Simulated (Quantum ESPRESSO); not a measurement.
# How uniaxial strain moves the moments of PrP

How does uniaxial strain change the magnetic state of PrP?

Calculated with Quantum ESPRESSO 7.5; PBE with U = 6 eV on Pr f (atomic projectors); plane waves with SSSP 1.3 efficiency PBE potentials, no spin-orbit coupling.

### 1. The starting structure

Symmetry: Fm-3m, No. 225, cubic system. Conventional cell: a = 5.880 Å, b = 5.880 Å, c = 5.880 Å, α = 90.00°, β = 90.00°, γ = 90.00°. Nearest to Pr lie 6 P at 2.94 Å. P has 6 Pr at 2.94 Å nearest. Farther neighbours are not listed.

Coordinates:

```cif
data_structure
_symmetry_space_group_name_H-M 'Fm-3m'
_symmetry_Int_Tables_number 225
_cell_length_a 5.8800
_cell_length_b 5.8800
_cell_length_c 5.8800
_cell_angle_alpha 90.000
_cell_angle_beta 90.000
_cell_angle_gamma 90.000
_cell_volume 203.30
loop_
_atom_site_label
_atom_site_type_symbol
_atom_site_symmetry_multiplicity
_atom_site_Wyckoff_symbol
_atom_site_fract_x
_atom_site_fract_y
_atom_site_fract_z
_atom_site_occupancy
Pr1 Pr 4 b 0.50000 0.00000 0.00000 1
P1 P 4 a 0.00000 0.00000 0.00000 1
```

The cell comes from the Crystallography Open Database.

### 2. Factor along z 0.94, ferro +

Lengths along Cartesian z scale by the factor. Atoms keep their fractional places. Seeded atoms are those given a starting moment.

The input, pw.in:

```
&CONTROL
  calculation = 'scf'
  prefix = 'pwscf'
  outdir = './tmp'
  pseudo_dir = './pseudo'
  disk_io = 'nowf'
  tprnfor = .true.
  tstress = .true.
/
&SYSTEM
  ibrav = 0
  nat = 2
  ntyp = 2
  ecutwfc = 50
  ecutrho = 400
  nbnd = 16
  occupations = 'smearing'
  smearing = 'fd'
  degauss = 0.00734986
  nspin = 2
  starting_magnetization(1) = 0.1538
  starting_magnetization(2) = 0
/
&ELECTRONS
  conv_thr = 4d-09
  electron_maxstep = 150
  mixing_beta = 0.3
/
ATOMIC_SPECIES
Pr    140.9077 Pr.paw.z_13.atompaw.wentzcovitch.v1.2.upf
P      30.9738 P.pbe-n-rrkjus_psl.1.0.0.UPF
CELL_PARAMETERS bohr
   0.0000000000    5.5557948064    5.2224471180
   5.5557948064    0.0000000000    5.2224471180
   5.5557948064    5.5557948064    0.0000000000
ATOMIC_POSITIONS crystal
Pr      0.5000000000    0.5000000000    0.5000000000
P       0.0000000000    0.0000000000    0.0000000000
K_POINTS automatic
8 8 8 0 0 0
HUBBARD {atomic}
U Pr-4f 6.0000
```

Launch:

```bash
> OMP_NUM_THREADS=1 mpirun -n 4 pw.x -nk 4 -in pw.in > pw.out
```

What it wrote:

```text
Program PWSCF v.7.5 starts

     file Pr.paw.z_13.atompaw.wentzcovitch.v1.2.upf: wavefunction(s)  6S 0P 5D 0D 0F renormalized
     Message from routine setup:
     using ibrav=0 with symmetry is DISCOURAGED, use correct ibrav instead

     K-points division:     npool     =       4
     Subspace diagonalization in iterative solution of the eigenvalue problem:

     bravais-lattice index     =            0
     lattice parameter (alat)  =       7.6250  a.u.
     unit-cell volume          =     322.4010 (a.u.)^3
     number of atoms/cell      =            2
     number of atomic types    =            2
     number of electrons       =        18.00
     number of Kohn-Sham states=           16
     kinetic-energy cutoff     =      50.0000  Ry
     charge density cutoff     =     400.0000  Ry
     scf convergence threshold =      4.0E-09
     mixing beta               =       0.3000
     number of iterations used =            8  plain     mixing
     Exchange-correlation= PBE
                           (   1   4   3   4   0   0   0)
     Hubbard projectors: atomic
     Hubbard parameters of DFT+U (Dudarev formulation) in eV:
     U(Pr-4f) =  6.0000

     Internal variables: lda_plus_u =T, lda_plus_u_kind = 0

     Internal variables: orbital_resolved =F, hub_pot_fix =F, apply_U = F

     celldm(1)=   7.625012  celldm(2)=   0.000000  celldm(3)=   0.000000
     celldm(4)=   0.000000  celldm(5)=   0.000000  celldm(6)=   0.000000

     crystal axes: (cart. coord. in units of alat)
               a(1) = (   0.000000   0.728628   0.684910 )
               a(2) = (   0.728628   0.000000   0.684910 )
               a(3) = (   0.728628   0.728628   0.000000 )

     reciprocal axes: (cart. coord. in units 2 pi/alat)
               b(1) = ( -0.686222  0.686222  0.730023 )
               b(2) = (  0.686222 -0.686222  0.730023 )
               b(3) = (  0.686222  0.686222 -0.730023 )

     PseudoPot. # 1 for Pr read from file:
     Pr.paw.z_13.atompaw.wentzcovitch.v1.2.upf
     Pseudo is Projector augmented-wave + core cor, Zval = 13.0

     PseudoPot. # 2 for P  read from file:
     P.pbe-n-rrkjus_psl.1.0.0.UPF
     Pseudo is Ultrasoft + core correction, Zval =  5.0

     atomic species   valence    mass     pseudopotential
     Pr               13.00   140.90770     Pr( 1.00)
     P                 5.00    30.97380     P ( 1.00)

     Starting magnetic structure
     atomic species   magnetization
     Pr              0.154
     P               0.000

     16 Sym. Ops., with inversion, found

   Cartesian axes

     site n.     atom                  positions (alat units)
         1        Pr     tau(   1) = (   0.7286277   0.7286277   0.6849100  )
         2        P      tau(   2) = (   0.0000000   0.0000000   0.0000000  )

     number of k points=    59  Fermi-Dirac smearing, width (Ry)=  0.0073
                       cart. coord. in units 2pi/alat
        k(    1) = (   0.0000000   0.0000000   0.0000000), wk =   0.0019531
        k(    2) = (   0.0857777   0.0857777  -0.0912529), wk =   0.0156250
        k(    3) = (   0.1715554   0.1715554  -0.1825057), wk =   0.0156250
        k(    4) = (   0.2573331   0.2573331  -0.2737586), wk =   0.0156250
        k(    5) = (  -0.3431108  -0.3431108   0.3650115), wk =   0.0078125
        [... 54 further k-points ...]

     Dense  grid:    43533 G-vectors     FFT dimensions: (  50,  50,  50)

     Smooth grid:    15399 G-vectors     FFT dimensions: (  36,  36,  36)

     Generating pointlists ...
     new r_m :   0.2825 (alat units)  2.1543 (a.u.) for type    1
     new r_m :   0.2825 (alat units)  2.1543 (a.u.) for type    2

     Initial potential from superposition of free atoms

     starting charge      17.9924, renormalised to      18.0000

     STARTING HUBBARD OCCUPATIONS:

     =================== HUBBARD OCCUPATIONS ===================
     ------------------------ ATOM    1 ------------------------
     Tr[ns(  1)] (up, down, total) =   2.00000  0.00000  2.00000
     Atomic magnetic moment for atom   1 =   2.00000
     [... lines left out ...]
     Number of occupied Hubbard levels =    2.0000

     Atomic wfc used for Hubbard projectors are NOT orthogonalized

     Starting wfcs are   36 randomized atomic wfcs
     Checking if some PAW data can be deallocated...

     Self-consistent Calculation

     iteration #  1     ecut=    50.00 Ry     beta= 0.30
     Davidson diagonalization with overlap
     ethr =  1.00E-02,  avg # of iterations =  2.0

     =================== HUBBARD OCCUPATIONS ===================
     ------------------------ ATOM    1 ------------------------
     Tr[ns(  1)] (up, down, total) =   1.07002  0.07567  1.14569
     Atomic magnetic moment for atom   1 =   0.99435
     [... lines left out ...]
     Number of occupied Hubbard levels =    1.1457

     total energy              =    -521.99076968 Ry
     estimated scf accuracy    <       0.66049304 Ry

     total magnetization       =     1.18 Bohr mag/cell
     absolute magnetization    =     1.28 Bohr mag/cell

     iteration #  2     ecut=    50.00 Ry     beta= 0.30
     Davidson diagonalization with overlap
     ethr =  3.67E-03,  avg # of iterations =  3.1

     total energy              =    -521.94639742 Ry
     estimated scf accuracy    <       3.29028346 Ry

     total magnetization       =     4.22 Bohr mag/cell
     absolute magnetization    =     4.22 Bohr mag/cell

     [... further iterations left out ...]

     iteration # 52     ecut=    50.00 Ry     beta= 0.30
     Davidson diagonalization with overlap
     ethr =  4.52E-11,  avg # of iterations =  2.7

     total energy              =    -522.40758407 Ry
     estimated scf accuracy    <          8.7E-09 Ry

     total magnetization       =     1.90 Bohr mag/cell
     absolute magnetization    =     2.05 Bohr mag/cell

     iteration # 53     ecut=    50.00 Ry     beta= 0.30
     Davidson diagonalization with overlap
     ethr =  4.52E-11,  avg # of iterations =  2.1

     Magnetic moment per site  (integrated on atomic sphere of radius R)
     atom   1 (R=0.283)  charge=  9.6687  magn=  1.8601
     atom   2 (R=0.283)  charge=  3.9231  magn= -0.0663

     End of self-consistent calculation

     =================== HUBBARD OCCUPATIONS ===================
     ------------------------ ATOM    1 ------------------------
     Tr[ns(  1)] (up, down, total) =   1.99008  0.06233  2.05240
     Atomic magnetic moment for atom   1 =   1.92775
     [... lines left out ...]
     Number of occupied Hubbard levels =    2.0524

     Number of k-points >= 100: set verbosity='high' to print the bands.

     the Fermi energy is    11.2671 ev

!    total energy              =    -522.40758407 Ry
     estimated scf accuracy    <          5.2E-10 Ry
     smearing contrib. (-TS)   =      -0.01139409 Ry
     internal energy E=F+TS    =    -522.39618998 Ry

     The total energy is F=E-TS. E is the sum of the following terms:
     one-electron contribution =      -9.28572666 Ry
     hartree contribution      =      17.30477897 Ry
     xc contribution           =     -16.51559079 Ry
     ewald contribution        =     -94.64279607 Ry
     Hubbard energy            =       0.16205603 Ry
     one-center paw contrib.   =    -419.41891145 Ry

     total magnetization       =     1.90 Bohr mag/cell
     absolute magnetization    =     2.05 Bohr mag/cell

     convergence has been achieved in  53 iterations

     Forces acting on atoms (cartesian axes, Ry/au):

     atom    1 type  1   force =    -0.00000000    0.00000000   -0.00000000
     atom    2 type  2   force =     0.00000000    0.00000000    0.00000000

     Total force =     0.000000     Total SCF correction =     0.000000

     Computing stress (Cartesian axis) and pressure

          total   stress  (Ry/bohr**3)                   (kbar)     P=       57.54
   0.00007173  -0.00000000  -0.00000000           10.55       -0.00       -0.00
  -0.00000000   0.00007173   0.00000000           -0.00       10.55        0.00
  -0.00000000   0.00000000   0.00103006           -0.00        0.00      151.53

=------------------------------------------------------------------------------=
   JOB DONE.
=------------------------------------------------------------------------------=
```

The job ended after 2.6 min (4 MPI ranks of Arm Neoverse V1, shared host; peak memory 0.91 GiB).

Spin moment in the atom's sphere by atom:

```tsv
atom	spin moment in the atom's sphere (μB)
Pr1	1.86
P2	-0.07
```

Read from the output:

- smearing term TS: 0.1550 eV
- pressure: 5.754 GPa
- magnetization: 1.9 μB
- absolute magnetization: 2.046 μB
- final state: ferromagnetic

### 3. Factor along z 0.94, antiferro q=(0,0,1/2) +-

The wavevector q is in fractions of the reciprocal vectors of the crystal's primitive cell, as the cells of these inputs are built from it; moments change sign between cells as cos(2π q·R).

The input, pw.in:

```
&CONTROL
  calculation = 'scf'
  prefix = 'pwscf'
  outdir = './tmp'
  pseudo_dir = './pseudo'
  disk_io = 'nowf'
  tprnfor = .true.
  tstress = .true.
/
&SYSTEM
  ibrav = 0
  nat = 4
  ntyp = 3
  ecutwfc = 50
  ecutrho = 400
  nbnd = 26
  occupations = 'smearing'
  smearing = 'fd'
  degauss = 0.00734986
  nspin = 2
  starting_magnetization(1) = 0.1538
  starting_magnetization(2) = -0.1538
  starting_magnetization(3) = 0
/
&ELECTRONS
  conv_thr = 8d-09
  electron_maxstep = 150
  mixing_beta = 0.3
/
ATOMIC_SPECIES
Pr1   140.9077 Pr.paw.z_13.atompaw.wentzcovitch.v1.2.upf
Pr2   140.9077 Pr.paw.z_13.atompaw.wentzcovitch.v1.2.upf
P      30.9738 P.pbe-n-rrkjus_psl.1.0.0.UPF
CELL_PARAMETERS bohr
   0.0000000000    5.5557948064    5.2224471180
   5.5557948064    0.0000000000    5.2224471180
  11.1115896128   11.1115896128    0.0000000000
ATOMIC_POSITIONS crystal
Pr1     0.5000000000    0.5000000000    0.2500000000
Pr2     0.5000000000    0.5000000000    0.7500000000
P       0.0000000000    0.0000000000    0.0000000000
P       0.0000000000    0.0000000000    0.5000000000
K_POINTS automatic
8 8 4 0 0 0
HUBBARD {atomic}
U Pr1-4f 6.0000
U Pr2-4f 6.0000
```

What it wrote:

```text
     [... lines left out ...]
Program PWSCF v.7.5 starts
     [... lines left out ...]
     number of atoms/cell      =            4
     [... lines left out ...]
     number of electrons       =        36.00
     number of Kohn-Sham states=           26
     kinetic-energy cutoff     =      50.0000  Ry
     charge density cutoff     =     400.0000  Ry
     scf convergence threshold =      8.0E-09
     [... lines left out ...]
      4 Sym. Ops., with inversion, found ( 2 have fractional translation)
     [... lines left out ...]
     number of k points=    78  Fermi-Dirac smearing, width (Ry)=  0.0073
     [... lines left out ...]
     iteration # 75     ecut=    50.00 Ry     beta= 0.30
     [... lines left out ...]
[key lines of the parts left out:]
total energy              =   -1045.09342276 Ry
total magnetization       =    -0.02 Bohr mag/cell
```

The job ended after 16 min (4 MPI ranks; peak memory 1.6 GiB).

Residual by cycle:

cycle, log10 residual and a bar from the least value:
```
        1        1.3 #############################
        8        1.4 ##############################
       14        1.1 #############################
       21        0.5 ##########################
       28       -1.6 ################
       34       -2.2 ##############
       41       -2.8 ###########
       47       -3.4 ########
       54       -4.3 ####
       61       -4.9 ##
       67       -5.1 #
       74       -5.3
```

The run was cut off at its time limit.

After 74 cycles the residual stands at 5.2e-6.

### 4. Factor along z 0.94, no spin polarisation

The input, pw.in:

```
&CONTROL
  calculation = 'scf'
  prefix = 'pwscf'
  outdir = './tmp'
  pseudo_dir = './pseudo'
  disk_io = 'nowf'
  tprnfor = .true.
  tstress = .true.
/
&SYSTEM
  ibrav = 0
  nat = 2
  ntyp = 2
  ecutwfc = 50
  ecutrho = 400
  nbnd = 15
  occupations = 'smearing'
  smearing = 'fd'
  degauss = 0.00734986
/
&ELECTRONS
  conv_thr = 4d-09
  electron_maxstep = 150
  mixing_beta = 0.3
/
ATOMIC_SPECIES
Pr    140.9077 Pr.paw.z_13.atompaw.wentzcovitch.v1.2.upf
P      30.9738 P.pbe-n-rrkjus_psl.1.0.0.UPF
CELL_PARAMETERS bohr
   0.0000000000    5.5557948064    5.2224471180
   5.5557948064    0.0000000000    5.2224471180
   5.5557948064    5.5557948064    0.0000000000
ATOMIC_POSITIONS crystal
Pr      0.5000000000    0.5000000000    0.5000000000
P       0.0000000000    0.0000000000    0.0000000000
K_POINTS automatic
8 8 8 0 0 0
HUBBARD {atomic}
U Pr-4f 6.0000
```

What it wrote:

```text
     [... lines left out ...]
Program PWSCF v.7.5 starts
     [... lines left out ...]
     number of atoms/cell      =            2
     [... lines left out ...]
     number of electrons       =        18.00
     number of Kohn-Sham states=           15
     kinetic-energy cutoff     =      50.0000  Ry
     charge density cutoff     =     400.0000  Ry
     scf convergence threshold =      4.0E-09
     [... lines left out ...]
     16 Sym. Ops., with inversion, found
     [... lines left out ...]
     number of k points=    59  Fermi-Dirac smearing, width (Ry)=  0.0073
     [... lines left out ...]
     iteration # 38     ecut=    50.00 Ry     beta= 0.30
     [... lines left out ...]
     Tr[ns(  1)] =   2.04540
     [... lines left out ...]
     the Fermi energy is    11.3525 ev
!    total energy              =    -522.23308226 Ry
     estimated scf accuracy    <          3.7E-09 Ry
     smearing contrib. (-TS)   =      -0.02249257 Ry
     [... lines left out ...]
     convergence has been achieved in  38 iterations
     [... lines left out ...]
     Total force =     0.000000     Total SCF correction =     0.000000
     [... lines left out ...]
          total   stress  (Ry/bohr**3)                   (kbar)     P=       21.33
     [... lines left out ...]
```

Run time: 61 s. Hardware: 4 MPI ranks; peak memory 0.8 GiB.

This step gave:

```yaml
smearing_term_ts: 0.3060 eV
pressure: 2.133 GPa
final_state: non-magnetic (no spin polarisation)
```

### 5. Factor along z 1.03, no spin polarisation

Edit pw.in of step 4 so:

```diff
@@ -29,4 +29,4 @@
 CELL_PARAMETERS bohr
-   0.0000000000    5.5557948064    5.2224471180
-   5.5557948064    0.0000000000    5.2224471180
+   0.0000000000    5.5557948064    5.7224686506
+   5.5557948064    0.0000000000    5.7224686506
    5.5557948064    5.5557948064    0.0000000000
```

What it wrote:

```text
     [... lines left out ...]
Program PWSCF v.7.5 starts
     [... lines left out ...]
     number of atoms/cell      =            2
     [... lines left out ...]
     number of electrons       =        18.00
     number of Kohn-Sham states=           15
     kinetic-energy cutoff     =      50.0000  Ry
     charge density cutoff     =     400.0000  Ry
     scf convergence threshold =      4.0E-09
     [... lines left out ...]
     16 Sym. Ops., with inversion, found
     [... lines left out ...]
     number of k points=    59  Fermi-Dirac smearing, width (Ry)=  0.0073
     [... lines left out ...]
     iteration # 32     ecut=    50.00 Ry     beta= 0.30
     [... lines left out ...]
[key lines of the parts left out:]
total energy              =    -522.23369879 Ry
```

The job ended after 54 s (4 MPI ranks; peak memory 0.86 GiB).

Residual by cycle:

cycle, log10 residual and a bar from the least value:
```
        1        1.2 ###########################
        4        0.7 #########################
        6        0.8 #########################
        9        2.1 ##############################
       12        1.8 #############################
       15        0.2 #######################
       17        0.0 ######################
       20       -1.4 ##################
       23       -1.9 ################
       26       -3.2 ###########
       28       -3.5 ##########
       31       -6.3
```

The run was cut off at its time limit.

After 31 cycles the residual stands at 5.4e-7.

### 6. The series

The runs not shown differ from these in the moved quantity alone.

States, by row:

```tsv
c axis	ferro +	antiferro q=(0,0,1/2) +-	no spin polarisation
0.94	ferromagnetic	-	non-magnetic
0.97	ferromagnetic	-	non-magnetic
1	ferromagnetic	-	non-magnetic
1.03	ferromagnetic	-	-
1.06	ferromagnetic	-	-
```

Largest site moment against c axis:

```tsv
c axis (factor)	largest site moment (μB)
0.9400	1.86
0.9700	2.00
1.0000	1.95
1.0300	1.95
1.0600	1.96
```

The energy less that of the parallel start by c axis:

```tsv
c axis (factor)	energy less that of the parallel start (meV a seeded atom)
0.9400	2374
0.9700	1341
1.0000	627
1.0300	-
1.0600	-
```

Energy over the lowest against c axis; values in meV an atom:

```tsv
c axis (factor)	ferro +	no spin polarisation
0.9400	109	1296
0.9700	595	1266
1.0000	954	1268
1.0300	0	-
1.0600	29.2	-
```

### 7. What came out

```json
{
 "moment, parallel start": "1.86 to 2.00 μB",
 "states met from these starts": "ferromagnetic"
}
```

In words: The moment of the parallel start goes from 1.86 μB at 0.94 to 1.96 μB at 1.06, by way of 2.00 μB. The net moment of the cell goes from 1.9 to 1.97 μB. The radius of the spheres follows the nearest distance, so part of the change of the site moments is the spheres'. No run of the start antiferro q=(0,0,1/2) +- finished, so no opposed order was had. Dashes mark runs that did not finish or were not started for lack of time. Open 4f shells have many stationary orbital fillings, so the state need not be the lowest, and spin-only moments miss the orbital part. Energies are free energies at an electronic temperature of 1160 K, which lowers moments and differences where the moments are itinerant.

[Logs and program files are shortened in this print: banners, set-up blocks, solver, clock and traceback lines can be left out without a mark of their own.]

[Logs are printed without paths, hosts, clocks, repeated set-up lines and the standing remarks that a program may print on its own settings, such as how far it seeks lower states.]

[Hosts, paths, dates, database ids (printed as entryN), source tags and the programs' standing remarks are cut or masked in the printed files.]

[Where a cell is said to come from a database of computed structures, the database is the Materials Project.]
